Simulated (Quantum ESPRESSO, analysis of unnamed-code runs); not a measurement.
# LiCl (Fm-3m):V_Cl, the line between charges +1/0 (Quantum ESPRESSO)

How strongly does a change of charge (+1/0) at V_Cl couple to the lattice of LiCl (Fm-3m)? Model: a cell of 54 host atoms with 1 Cl taken out.

Method: Quantum ESPRESSO plane-wave DFT, PBE, JTH 2.0 PBE potentials; two charge states of a defect supercell and the line between their minima, in Quantum ESPRESSO 7.5.

## Step 1: Starting point

The cell holds 53 atoms: 27 Li and 26 Cl. Its edges and angles: a = 10.911 Å, b = 10.911 Å, c = 10.911 Å, α = 60.0°, β = 60.0°, γ = 60.0°. It derives from LiCl. Nearest the centre at fractional (0.500, 0.500, 0.500): Li34 at 2.54 Å, Li44 at 2.56 Å, Li46 at 2.57 Å, Li32 at 2.57 Å, Li50 at 2.57 Å, Li28 at 2.57 Å, Cl33 at 3.61 Å, Cl16 at 3.61 Å. The cell carries charge +1.

The host's cell was relaxed beforehand at this level; the supercell's shortest repeat is 10.9 Å, and it is sampled at the zone centre.

## Step 2: Relaxation at charge +1

Each charge is relaxed from slightly displaced atoms, without symmetry and at a held total moment; a net charge is offset by a uniform background.

pw.in

```
&CONTROL
  calculation = 'relax'
  prefix = 'pwscf'
  outdir = './tmp'
  pseudo_dir = './pseudo'
  tprnfor = .true.
  disk_io = 'low'
  nstep = 90
  forc_conv_thr = 0.00047
  etot_conv_thr = 0.0001
/
&SYSTEM
  ibrav = 0
  nat = 53
  ntyp = 2
  ecutwfc = 36
  ecutrho = 216
  nbnd = 139
  occupations = 'smearing'
  smearing = 'fd'
  degauss = 0.00073499
  tot_charge = 1
  nosym = .true.
/
&ELECTRONS
  conv_thr = 5d-08
  electron_maxstep = 100
  mixing_beta = 0.5
/
&IONS
  ion_dynamics = 'bfgs'
/
ATOMIC_SPECIES
Li     6.9400 Li.GGA_PBE-JTH.UPF
Cl    35.4500 Cl.GGA_PBE-JTH.UPF
CELL_PARAMETERS angstrom
   0.0000000000    7.7150124593    7.7150124593
   7.7150124593    0.0000000000    7.7150124593
   7.7150124593    7.7150124593    0.0000000000
ATOMIC_POSITIONS crystal
Li     0.0000227260   -0.0005557216    0.0005581134
Cl     0.1661264289    0.1652788845    0.1663229057
Li     0.0007659078   -0.0017228859    0.3351731541
Cl     0.1680929806    0.1659342343    0.4995260670
Li    -0.0010354495    0.0009785763    0.6658930432
Cl     0.1642391267    0.1682044821    0.8331473690
Li    -0.0011957693    0.3309482885   -0.0013114290
Cl     0.1659267868    0.5012672887    0.1649422994
Li    -0.0027807231    0.3312208179    0.3357506138
Cl     0.1672533484    0.4996336205    0.4993190197
Li     0.0000718049    0.3313590317    0.6656659846
Cl     0.1676992650    0.4973973433    0.8343633991
Li     0.0003240220    0.6652079730    0.0013954630
Cl     0.1669446453    0.8331793631    0.1666034591
Li     0.0025858864    0.6667226880    0.3308954834
Cl     0.1691221534    0.8311099020    0.4992153778
Li     0.0033092753    0.6648394234    0.6672467238
Cl     0.1684655893    0.8326556460    0.8316792897
Li     0.3341160687   -0.0009120624    0.0005450206
Cl     0.5000929481    0.1652600546    0.1693705823
Li     0.3328091821    0.0007715943    0.3329566936
Cl     0.5004002232    0.1658849872    0.4984734631
Li     0.3322862809   -0.0015262314    0.6699403299
Cl     0.4994644785    0.1633284035    0.8351266041
Li     0.3349110021    0.3341996301   -0.0017668200
Cl     0.4986534112    0.5006299809    0.1673770670
Li     0.3346415294    0.3311929449    0.3349872765
Li     0.3338539083    0.3325779490    0.6668316169
Cl     0.4990975669    0.5008800324    0.8320697289
Li     0.3355330681    0.6657367066    0.0000675223
Cl     0.5003428268    0.8323297113    0.1676233472
Li     0.3328724038    0.6682618439    0.3337837647
Cl     0.4999507802    0.8301002432    0.5007232564
Li     0.3341411005    0.6641092051    0.6652669169
Cl     0.5012141724    0.8305020738    0.8364835544
Li     0.6679521741   -0.0003269608   -0.0008861485
Cl     0.8339875177    0.1673782539    0.1656121000
Li     0.6650794060    0.0014333115    0.3329108581
Cl     0.8325265306    0.1679786645    0.4987566091
Li     0.6686330625   -0.0015916474    0.6665902225
Cl     0.8325566547    0.1672127368    0.8329608984
Li     0.6678615889    0.3328438665   -0.0033946739
Cl     0.8345281588    0.4954103068    0.1671178694
Li     0.6658663655    0.3356481967    0.3324897673
Cl     0.8329263631    0.5028356418    0.4974189616
Li     0.6649348856    0.3345325496    0.6682705058
Cl     0.8336087393    0.5018605337    0.8311619765
Li     0.6663734770    0.6654174808    0.0001936621
Cl     0.8339218780    0.8351888599    0.1635938905
Li     0.6677684152    0.6655908247    0.3341095888
Cl     0.8331461858    0.8324312454    0.4995519861
Li     0.6660025579    0.6667476493    0.6666011586
Cl     0.8354970884    0.8343854983    0.8296008590
K_POINTS gamma
```

The run is started by

```console
$ OMP_NUM_THREADS=1 mpirun -n 4 pw.x -in pw.in > pw.out
```

What it wrote:

```text
[shortened: banners, details of potentials and solvers, and blank lines are left out]
     file Li.GGA_PBE-JTH.UPF: wavefunction(s)  1S 2S 0S 2P 0P renormalized
     file Cl.GGA_PBE-JTH.UPF: wavefunction(s)  3S 0S 3P 0P renormalized
     gamma-point specific algorithms are used
     bravais-lattice index     =            0
     lattice parameter (alat)  =      20.6182  a.u.
     unit-cell volume          =    6197.7848 (a.u.)^3
     number of atoms/cell      =           53
     number of atomic types    =            2
     number of electrons       =       262.00
     number of Kohn-Sham states=          139
     kinetic-energy cutoff     =      36.0000  Ry
     charge density cutoff     =     216.0000  Ry
     scf convergence threshold =      5.0E-08
     mixing beta               =       0.5000
     number of iterations used =            8  plain     mixing
     energy convergence thresh.=      1.0E-04
     force convergence thresh. =      4.7E-04
     Exchange-correlation= SLA PW PBX PBC
                           (   1   4   3   4   0   0   0)
     nstep                     =           90
     crystal axes: (cart. coord. in units of alat)
               a(1) = (   0.000000   0.707107   0.707107 )
               a(2) = (   0.707107   0.000000   0.707107 )
               a(3) = (   0.707107   0.707107   0.000000 )
     PseudoPot. # 1 for Li read from file:
     Li.GGA_PBE-JTH.UPF
     Pseudo is Projector augmented-wave + core cor, Zval =  3.0
     Shape of augmentation charge: BESSEL
     PseudoPot. # 2 for Cl read from file:
     Cl.GGA_PBE-JTH.UPF
     Pseudo is Projector augmented-wave + core cor, Zval =  7.0
     Shape of augmentation charge: SINC**2
     atomic species   valence    mass     pseudopotential
     Li                3.00     6.94000     Li( 1.00)
     Cl                7.00    35.45000     Cl( 1.00)
     No symmetry found
     site n.     atom                  positions (alat units)
         1        Li     tau(   1) = (   0.0000017   0.0004107  -0.0003769  )
         2        Cl     tau(   2) = (   0.2344779   0.2350772   0.2343389  )
         3        Li     tau(   3) = (   0.2357849   0.2375448  -0.0006767  )
         4        Cl     tau(   4) = (   0.4705515   0.4720780   0.2361929  )
[...]
number of k points=     1  Fermi-Dirac smearing, width (Ry)=  0.0007
                       cart. coord. in units 2pi/alat
        k(    1) = (   0.0000000   0.0000000   0.0000000), wk =   2.0000000
     Dense  grid:   166231 G-vectors     FFT dimensions: ( 100, 100, 100)
     Smooth grid:    90492 G-vectors     FFT dimensions: (  80,  80,  80)
     Check: negative core charge=   -0.000025
     starting charge     262.8753, renormalised to     262.0000
     Checking if some PAW data can be deallocated...
     Self-consistent Calculation
     iteration #  1     ecut=    36.00 Ry     beta= 0.50
     total energy              =   -2475.79279930 Ry
     estimated scf accuracy    <       0.97087226 Ry
     iteration #  2     ecut=    36.00 Ry     beta= 0.50
     total energy              =   -2475.98477128 Ry
     estimated scf accuracy    <       0.05735515 Ry
     iteration #  3     ecut=    36.00 Ry     beta= 0.50
     total energy              =   -2476.00336753 Ry
     estimated scf accuracy    <       0.01546763 Ry
[...]
estimated scf accuracy    <       0.00000847 Ry
     iteration #  7     ecut=    36.00 Ry     beta= 0.50
     total energy              =   -2475.99653922 Ry
     estimated scf accuracy    <       0.00000075 Ry
     iteration #  8     ecut=    36.00 Ry     beta= 0.50
     total energy              =   -2475.99653821 Ry
     estimated scf accuracy    <       0.00000018 Ry
     iteration #  9     ecut=    36.00 Ry     beta= 0.50
     End of self-consistent calculation
          k = 0.0000 0.0000 0.0000 ( 11210 PWs)   bands (ev):
   -42.6435 -42.6015 -42.5622 -42.5560 -42.5462 -42.5201 -41.8932 -41.8764
   -41.8650 -41.8626 -41.8617 -41.8535 -41.8522 -41.8465 -41.8454 -41.8418
   -41.8398 -41.8358 -41.8317 -41.8194 -41.8128 -41.8021 -41.8004 -41.7940
   -41.7897 -41.7550 -41.6765 -11.7943 -11.5343 -11.4964 -11.4945 -11.4841
[...]
the Fermi energy is     2.3657 ev
!    total energy              =   -2475.99653802 Ry
     total all-electron energy =     -2475.996538 Ry
     estimated scf accuracy    <       0.00000002 Ry
     smearing contrib. (-TS)   =       0.00000000 Ry
     internal energy E=F+TS    =   -2475.99653802 Ry
     The total energy is F=E-TS. E is the sum of the following terms:
     one-electron contribution =    -325.16172524 Ry
     hartree contribution      =     199.33916783 Ry
     xc contribution           =    -282.95708897 Ry
     ewald contribution        =    -822.87062969 Ry
     one-center paw contrib.   =   -1244.34626195 Ry
     convergence has been achieved in   9 iterations
     Forces acting on atoms (cartesian axes, Ry/au):
     atom    1 type  1   force =    -0.00008163    0.00051405   -0.00004935
     atom    2 type  2   force =     0.00085706    0.00216820    0.00101427
     atom    3 type  1   force =    -0.00473376   -0.00541817    0.00014185
     atom    4 type  2   force =     0.00066927   -0.00156780   -0.00153893
[...]
Total force =     0.106076     Total SCF correction =     0.000217
     BFGS Geometry Optimization
     Energy error            =      1.1E-02 Ry
     Gradient error          =      3.4E-02 Ry/Bohr
     number of scf cycles    =   1
     number of bfgs steps    =   0
     energy             new  =   -2475.9965380239 Ry
     new trust radius        =       0.0341618277 bohr
     new conv_thr            =       0.0000000500 Ry
ATOMIC_POSITIONS (crystal)
Li               0.0000414625       -0.0005778430        0.0005746358
Cl               0.1662061791        0.1652687034        0.1663918733
Li               0.0007473004       -0.0016945486        0.3348201258
Cl               0.1679634813        0.1659581773        0.4995480297
[...]
Check: negative core charge=   -0.000025
     Self-consistent Calculation
[...]
k = 0.0000 0.0000 0.0000 ( 11210 PWs)   bands (ev):
[...]
the Fermi energy is     2.3530 ev
!    total energy              =   -2476.06489434 Ry
[...]
convergence has been achieved in   7 iterations
     Forces acting on atoms (cartesian axes, Ry/au):
[...]
Total force =     0.002419     Total SCF correction =     0.000013
[...]
number of scf cycles    =  16
     number of bfgs steps    =  15
     energy             old  =   -2476.0648587720 Ry
     energy             new  =   -2476.0648943444 Ry
     CASE: energy            _new < energy            _old
     new trust radius        =       0.0035055567 bohr
[...]
ATOMIC_POSITIONS (crystal)
[...]
Self-consistent Calculation
     iteration #  1     ecut=    36.00 Ry     beta= 0.50
     total energy              =   -2476.06490396 Ry
     estimated scf accuracy    <       0.00000296 Ry
     iteration #  2     ecut=    36.00 Ry     beta= 0.50
     total energy              =   -2476.06490513 Ry
     estimated scf accuracy    <       0.00000033 Ry
     iteration #  3     ecut=    36.00 Ry     beta= 0.50
     total energy              =   -2476.06490535 Ry
     estimated scf accuracy    <       0.00000003 Ry
     iteration #  4     ecut=    36.00 Ry     beta= 0.50
     total energy              =   -2476.06490538 Ry
     estimated scf accuracy    <       0.00000001 Ry
     iteration #  5     ecut=    36.00 Ry     beta= 0.50
     End of self-consistent calculation
          k = 0.0000 0.0000 0.0000 ( 11210 PWs)   bands (ev):
   -42.0225 -42.0168 -42.0165 -42.0158 -42.0156 -42.0155 -42.0040 -42.0032
   -42.0018 -42.0015 -42.0015 -42.0012 -42.0010 -42.0004 -42.0001 -41.9996
   -41.9992 -41.9990 -41.8885 -41.8883 -41.8873 -41.8870 -41.8869 -41.8863
   -41.8861 -41.8858 -41.8750 -11.8219 -11.4813 -11.4811 -11.4792 -11.4506
[...]
the Fermi energy is     2.3535 ev
!    total energy              =   -2476.06490538 Ry
     total all-electron energy =     -2476.064905 Ry
     estimated scf accuracy    <          4.5E-10 Ry
     smearing contrib. (-TS)   =       0.00000000 Ry
     internal energy E=F+TS    =   -2476.06490538 Ry
     The total energy is F=E-TS. E is the sum of the following terms:
     one-electron contribution =    -331.06939761 Ry
     hartree contribution      =     201.87917049 Ry
     xc contribution           =    -283.06290644 Ry
     ewald contribution        =    -819.46851310 Ry
     one-center paw contrib.   =   -1244.34325872 Ry
     convergence has been achieved in   5 iterations
     Forces acting on atoms (cartesian axes, Ry/au):
     atom    1 type  1   force =     0.00003382    0.00004330    0.00003229
     atom    2 type  2   force =     0.00006466   -0.00002501    0.00018937
     atom    3 type  1   force =     0.00011159    0.00012013    0.00006981
     atom    4 type  2   force =     0.00003735    0.00006957    0.00005403
[...]
Total force =     0.002134     Total SCF correction =     0.000026
     Energy error            =      1.1E-05 Ry
     Gradient error          =      4.6E-04 Ry/Bohr
     bfgs converged in  17 scf cycles and  16 bfgs steps
     (criteria: energy <  1.0E-04 Ry, force <  4.7E-04 Ry/Bohr)
     End of BFGS Geometry Optimization
     Final energy             =   -2476.0649053819 Ry
Begin final coordinates
ATOMIC_POSITIONS (crystal)
Li               0.0001150777       -0.0004721324       -0.0001964876
Cl               0.1662228586        0.1655586478        0.1665648463
Li              -0.0000025146       -0.0005367259        0.3338499853
Cl               0.1662921158        0.1657258786        0.5007979880
[...]
End final coordinates
   JOB DONE.
```

Elapsed: 3.5 min, on 4 MPI ranks of Arm Neoverse V2, shared host; peak memory 0.58 GiB; 14 min of CPU time.

Relaxation path:

```tsv
step	energy less that of the first step (eV)
0	0.0000
1	-0.1456
2	-0.2859
3	-0.4613
4	-0.6553
5	-0.8125
6	-0.8437
7	-0.8565
8	-0.8761
9	-0.9019
10	-0.9197
11	-0.9215
12	-0.9238
13	-0.9267
14	-0.9296
15	-0.9300
16	-0.9302
```

The atoms that moved most (Å):

```tsv
atom	dx	dy	dz	length
Li34	0.302	0.004	0.009	0.302
Li44	-0.293	0.007	-0.013	0.294
Li28	-0.004	-0.002	-0.283	0.283
Li50	-0.002	-0.011	0.280	0.280
Li32	-0.018	-0.276	-0.006	0.277
Li46	-0.021	0.275	0.001	0.275
Cl24	0.007	-0.053	0.071	0.089
Cl22	0.063	0.011	0.047	0.080
```

Levels next to the filling edge at the end (bands from 1, the run's own zero):

```tsv
spin	band	energy (eV)	filled by count
both	127	1.380	yes
both	128	1.381	yes
both	129	1.503	yes
both	130	1.504	yes
both	131	1.505	yes
both	132	6.747	no
both	133	8.074	no
both	134	8.534	no
both	135	8.535	no
both	136	8.536	no
```

From the first step to the last the energy fell by 0.930 eV, and the largest move was 0.30 Å (Li34).

## Step 3: Relaxation at charge 0

The state with one electron more starts from the ideal cell with other random displacements.

pw.in

```
&CONTROL
  calculation = 'relax'
  prefix = 'pwscf'
  outdir = './tmp'
  pseudo_dir = './pseudo'
  tprnfor = .true.
  disk_io = 'low'
  nstep = 90
  forc_conv_thr = 0.00047
  etot_conv_thr = 0.0001
/
&SYSTEM
  ibrav = 0
  nat = 53
  ntyp = 2
  ecutwfc = 36
  ecutrho = 216
  nbnd = 140
  occupations = 'smearing'
  smearing = 'fd'
  degauss = 0.00073499
  nspin = 2
  starting_magnetization(1) = 0.1667
  starting_magnetization(2) = 0.0714
  tot_magnetization = 1
  nosym = .true.
/
&ELECTRONS
  conv_thr = 5d-08
  electron_maxstep = 100
  mixing_beta = 0.3
/
&IONS
  ion_dynamics = 'bfgs'
/
ATOMIC_SPECIES
Li     6.9400 Li.GGA_PBE-JTH.UPF
Cl    35.4500 Cl.GGA_PBE-JTH.UPF
CELL_PARAMETERS angstrom
   0.0000000000    7.7150124593    7.7150124593
   7.7150124593    0.0000000000    7.7150124593
   7.7150124593    7.7150124593    0.0000000000
ATOMIC_POSITIONS crystal
Li    -0.0000442652    0.0007001158   -0.0020051685
Cl     0.1636824022    0.1692455102    0.1668239280
[... 25 atom lines left out ...]
Li     0.3344230069    0.3320833002    0.6670219627
[... 3 atom lines left out ...]
Li     0.3309428780    0.6667773867    0.3358154020
[... 1 atom line left out ...]
Li     0.3332720300    0.6668026301    0.6666240263
[... 9 atom lines left out ...]
Li     0.6650617398    0.3314060137    0.3341811059
[... 1 atom line left out ...]
Li     0.6663329722    0.3340859946    0.6672145188
[... 3 atom lines left out ...]
Li     0.6659032344    0.6667570310    0.3342281015
[... 2 atom lines left out ...]
Cl     0.8314493407    0.8347596501    0.8321200966
K_POINTS gamma
```

What it wrote:

```text
[shortened: banners, details of potentials and solvers, and blank lines are left out]
[banner, memory and clock lines left out]
     file Li.GGA_PBE-JTH.UPF: wavefunction(s)  1S 2S 0S 2P 0P renormalized
     file Cl.GGA_PBE-JTH.UPF: wavefunction(s)  3S 0S 3P 0P renormalized
     gamma-point specific algorithms are used
     bravais-lattice index     =            0
     lattice parameter (alat)  =      20.6182  a.u.
     unit-cell volume          =    6197.7848 (a.u.)^3
     number of atoms/cell      =           53
     number of atomic types    =            2
     number of electrons       =       263.00 (up: 132.00, down: 131.00)
     number of Kohn-Sham states=          140
     kinetic-energy cutoff     =      36.0000  Ry
     charge density cutoff     =     216.0000  Ry
     scf convergence threshold =      5.0E-08
     mixing beta               =       0.3000
     number of iterations used =            8  plain     mixing
     energy convergence thresh.=      1.0E-04
     force convergence thresh. =      4.7E-04
     Exchange-correlation= SLA PW PBX PBC
                           (   1   4   3   4   0   0   0)
     nstep                     =           90
     crystal axes: (cart. coord. in units of alat)
               a(1) = (   0.000000   0.707107   0.707107 )
               a(2) = (   0.707107   0.000000   0.707107 )
               a(3) = (   0.707107   0.707107   0.000000 )
     PseudoPot. # 1 for Li read from file:
     Li.GGA_PBE-JTH.UPF
     Pseudo is Projector augmented-wave + core cor, Zval =  3.0
     Shape of augmentation charge: BESSEL
     PseudoPot. # 2 for Cl read from file:
     Cl.GGA_PBE-JTH.UPF
[...]
number of bfgs steps    =  13
     energy             old  =   -2475.6203021355 Ry
     energy             new  =   -2475.6203150459 Ry
     CASE: energy            _new < energy            _old
     new trust radius        =       0.0029023947 bohr
[...]
ATOMIC_POSITIONS (crystal)
Li              -0.0002259602        0.0006931801       -0.0008196590
[...]
Self-consistent Calculation
     iteration #  1     ecut=    36.00 Ry     beta= 0.30
     total energy              =   -2475.62033178 Ry
     estimated scf accuracy    <       0.00000233 Ry
     total magnetization       =     1.00 Bohr mag/cell
[...]
iteration #  7     ecut=    36.00 Ry     beta= 0.30
[...]
k = 0.0000 0.0000 0.0000 ( 11210 PWs)   bands (ev):
   -42.0486 -42.0446 -42.0437 -42.0434 -42.0429 -42.0422 -42.0417 -42.0411
[...]
k = 0.0000 0.0000 0.0000 ( 11210 PWs)   bands (ev):
   -42.0470 -42.0431 -42.0421 -42.0418 -42.0414 -42.0407 -42.0402 -42.0400
[...]
the spin up/dw Fermi energies are     7.1032    2.3369 ev
!    total energy              =   -2475.62033291 Ry
[...]
estimated scf accuracy    <          4.3E-10 Ry
[...]
total magnetization       =     1.00 Bohr mag/cell
     absolute magnetization    =     1.03 Bohr mag/cell
     convergence has been achieved in   7 iterations
     Forces acting on atoms (cartesian axes, Ry/au):
     atom    1 type  1   force =    -0.00005581    0.00014412   -0.00013683
[...]
Total force =     0.002080     Total SCF correction =     0.000060
[...]
bfgs converged in  15 scf cycles and  14 bfgs steps
[...]
End of BFGS Geometry Optimization
     Final energy             =   -2475.6203329089 Ry
[...]
ATOMIC_POSITIONS (crystal)
Li              -0.0002259602        0.0006931801       -0.0008196590
```

The job ended after 6.5 min (4 MPI ranks; peak memory 0.73 GiB; 26 min of CPU time).

[end of part 1 of 2]

[Logs are printed without paths, hosts, clocks, repeated set-up lines and the standing remarks that a program may print on its own settings, such as how far it seeks lower states.]

[Hosts, paths, dates, database ids (printed as entryN), source tags and the programs' standing remarks are cut or masked in the printed files.]
